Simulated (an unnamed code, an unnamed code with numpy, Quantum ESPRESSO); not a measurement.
# Quantum ESPRESSO and the unnamed code on the carriers of CaS (Oldhamite), part 2 of 2

Aim: do two plane-wave programs agree on the gap, masses and deformation potentials of CaS (Oldhamite)?

Quantum ESPRESSO 7.5 and the unnamed code; DFT PBE, scalar-relativistic, plane waves, GBRV ultrasoft pseudopotentials (the session's first sound run).

So far, gap on the ground-state mesh (eV): step 2 (ground state, Quantum ESPRESSO) 2.35; step 9 (bands over the whole zone, the unnamed code, PBE) 2.35.

The database entry behind the starting cell differs from later determinations by our own check (0.1 to 0.3 % short, probably kX units), so it need not match the best structure at ambient conditions.

## (10) Effective masses, the unnamed code (continued)

Cartesian directions of the cell. Directional masses, by row:

```tsv
band	point	branch from the edge	offset from the edge (eV)	m along 100 (m_e)	m along 010 (m_e)	m along 001 (m_e)	m along 110 (m_e)	m along 101 (m_e)	m along 011 (m_e)	m along 111 (m_e)
conduction	X	1	0	1.42	0.31	0.31	0.509	0.509	0.31	0.42
valence	Γ	1	0	1.21	1.21	1.21	1.2	1.2	1.2	0.851
valence	Γ	2	0	1.21	1.21	1.21	0.742	0.742	0.742	0.851
valence	Γ	3	0	0.227	0.227	0.227	0.257	0.257	0.257	0.269
```

The refined gap is 2.350 eV, within a few meV of the value on the ground-state mesh. The valence top is threefold here, which spin–orbit coupling would split.

## (11) Transport from the interpolated bands, the unnamed code

This step: DFT PBE, scalar-relativistic, plane waves, PAW; PAW set soft_1 (unnamed code with numpy post-processing).

This step gave:

| Quantity | Value |
| --- | --- |
| hole density-of-states mass at 300 K | 1.68 m_e, all valleys |
| electron density-of-states mass at 300 K | 1.07 m_e, all valleys; rough where light |
| gap used | 2.350 eV |

Mean of the diagonal. Seebeck coefficient against n-type doping:

```tsv
n-type doping (cm^-3)	300 K (μV/K)	600 K (μV/K)	900 K (μV/K)
1.0e17	-702	-793	-846
1.0e18	-504	-594	-648
3.0e18	-409	-500	-553
1.0e19	-308	-397	-450
3.0e19	-219	-304	-356
1.0e20	-132	-207	-256
3.0e20	-71.3	-128	-171
1.0e21	-32.9	-65	-94.4
```

Mean of the diagonal. Seebeck coefficient against p-type doping:

```tsv
p-type doping (cm^-3)	300 K (μV/K)	600 K (μV/K)	900 K (μV/K)
1.0e17	762	855	911
1.0e18	564	656	713
3.0e18	470	562	618
1.0e19	367	458	515
3.0e19	275	365	420
1.0e20	181	264	319
3.0e20	107	179	230
1.0e21	53.2	102	144
```

Settings: bands on 20×20×20 points, 1607 star functions (5 a point), sums on 120×120×120; no shift of the gap.

The thermal density-of-states mass of electrons, 1.1 mₑ, agrees with 1.1 mₑ from the curvature and the valley count.

## (12) Deformation potentials, the unnamed code

This step gave:

* conduction volume potential: 5.814 eV, from the deepest semicore band
* valence volume potential: 3.545 eV, from the deepest semicore band
* C12: 24.8 GPa
* shear deformation potential b: -0.253 eV (Bir-Pikus, valence band at Γ)
* shear deformation potential d: -2.97 eV (Bir-Pikus, valence band at Γ)
* Ξu of the X valleys: 0.55 eV, Herring-Vogt Xi_u of that conduction valley
* effective acoustic potentials: 5.83, 5 eV, electrons and holes, as the scattering model takes them: the volume part, with a shear part where a uniaxial potential or b and d were obtained; below cubic symmetry the r.m.s. over the strain directions that were run, each counted once
* volume deformation potential of the gap: 2.269 eV, dE_gap/dlnV
* pressure coefficient of the gap: -37.6 meV/GPa

Central differences at +-0.005; hydro per unit volume strain; trig: xy = yz = xz; mean over a degenerate set; potential at the nuclei: smooth potential under a Gaussian of 0.2 Å, mean over atoms; neither reference gives absolute potentials. Deformation, by row:

```tsv
strain	band	point	kx (Å⁻¹)	ky (Å⁻¹)	kz (Å⁻¹)	dE/d(strain), from the electrostatic potential at the nuclei (eV)	the same from the deepest semicore band (eV)	lowest branch less the mean (eV)	highest branch less the mean (eV)
hydro	conduction	X	-1.105	0	0	4.161	5.814	-	-
hydro	valence	Γ	0	0	0	1.892	3.545	0	0
zz	conduction	X	-1.105	0	0	3.978	5.631	-	-
zz	conduction	X	0	0	-1.105	4.528	6.181	-	-
zz	valence	Γ	0	0	0	1.894	3.546	-0.507	0.253
trig	conduction	X	-1.105	0	0	-0.006	-0.005	-	-
trig	valence	Γ	0	0	0	0.001	0.002	-10.29	5.145
```

One per cent more volume, by uniform scaling, moves the gap of 2.35 eV by +23 meV.

## (13) Zone-centre phonons and dielectric response, the unnamed code

Phonons follow from the second derivative of the energy, found here by linear response.

This step: DFT PBE, scalar-relativistic, plane waves, PAW; PAW set soft_1 (unnamed code).

The input, input.yaml:

```yaml
crystal:
  lattice:
    - [0.0, 2.843, 2.843]
    - [2.843, 0.0, 2.843]
    - [2.843, 2.843, 0.0]
  atoms:
    - { symbol: Ca, position: [0.0, 0.0, 0.0] }
    - { symbol: S, position: [0.5, 0.5, 0.5] }
kpoints:
  mp_grid: { grid: [8, 8, 8] }
hamiltonian:
  xc: pbe
  pseudopotentials: { kind: paw, paw: { folder: soft_1 } }
scf:
  occupations: { method: fixed }
output:
  eigenvalues: true
phonons:
  method: dfpt
  dielectric: true
  rigid_motions: translations
```

The run is started by

```sh
dft run input.yaml --threads 4 --pin off --max-ram 9216MiB --backend cpu --events-out ev --progress --plain --runs-dir out
```

The job ended after 5.8 s (4 threads of Intel Xeon Platinum 8488C (Sapphire Rapids), shared host; peak memory 0.55 GiB; 21 s of CPU time).

This step gave:

* VBM k: 0, 0, 0
* CBM k: 0, -0.5, -0.5
* Γ frequencies: 0, 0, 0, 221.5, 221.5, 221.5 cm⁻¹ (negative: imaginary), no LO-TO term
* point group: m-3m

ε∞:

```
5.02 0.00 0.00
0.00 5.02 0.00
0.00 0.00 5.02
```

ε₀ (ions relaxed, fixed cell):

```
11.85  0.00  0.00
 0.00 11.85  0.00
 0.00  0.00 11.85
```

Born charge (rows field, columns displacement) (e), principal values of the symmetric part by kind of site:

```tsv
atom	atoms with these values	low	middle	high	mean
Ca1	1	2.36	2.36	2.36	2.36
S2	1	-2.36	-2.36	-2.36	-2.36
```

In full for Ca1:

```
2.36 0.00 0.00
0.00 2.36 0.00
0.00 0.00 2.36
```

The ions raise the dielectric constant from 5.02 to 11.9, as means over the axes. At Γ itself the modes leave out the LO-TO term; with it the longitudinal polar modes lie above their transverse partners.

## (14) Results

| Item | Value |
| --- | --- |
| gap | 2.35 (Quantum ESPRESSO), 2.35 (unnamed code) eV |
| electron conductivity mass | 0.42 (Quantum ESPRESSO), 0.42 (unnamed code) mₑ |
| Seebeck, n-type 1e19 cm⁻³, 300 K | -308 (Quantum ESPRESSO), -308 (unnamed code) µV/K |
| Seebeck, p-type 1e19 cm⁻³, 300 K | 367 (Quantum ESPRESSO), 367 (unnamed code) µV/K |
| volume deformation potential of the gap | 2.26 (Quantum ESPRESSO), 2.27 (unnamed code) eV |
| pressure coefficient of the gap | -37.4 (Quantum ESPRESSO), -37.6 (unnamed code) meV/GPa |
| bulk modulus | 60.3 (Quantum ESPRESSO), 60.3 (unnamed code) GPa |
| C44 | 33.8 (Quantum ESPRESSO), 33.8 (unnamed code) GPa |
| shear deformation potential b | -0.249 (Quantum ESPRESSO), -0.253 (unnamed code) eV |
| shear deformation potential d | -2.97 (Quantum ESPRESSO), -2.97 (unnamed code) eV |
| ε∞ | 5.03 (Quantum ESPRESSO), 5.02 (unnamed code) |
| static dielectric constant | 11.9 (Quantum ESPRESSO), 11.9 (unnamed code) |

The gaps differ by 5 meV. Among the quantities of the table that exceed 0.2 in their units, and the masses, the largest relative difference is in the shear deformation potential b (1.6 %), and the median over these 12 is 0.0 %. The programs use different potentials, which explains part of the differences. Potentials of a single edge depend on each program's reference level, so only differences of edges are ranked here. The runs shown took, of CPU time, 27 s in the unnamed code, on shared hosts. The strained runs behind the potentials are not shown. Semilocal functionals usually give gaps that are too small, and light masses that are too light along with them. Without spin–orbit coupling the valence top is threefold; the coupling would split off one band and change the heavy-hole masses.

[Launcher and loader lines and one remark on files are left out of these logs.]

[Logs are printed without paths, hosts, clocks, repeated set-up lines and the standing remarks that a program may print on its own settings, such as how far it seeks lower states.]

[Hosts, paths, dates, database ids (printed as entryN), source tags and the programs' standing remarks are cut or masked in the printed files.]
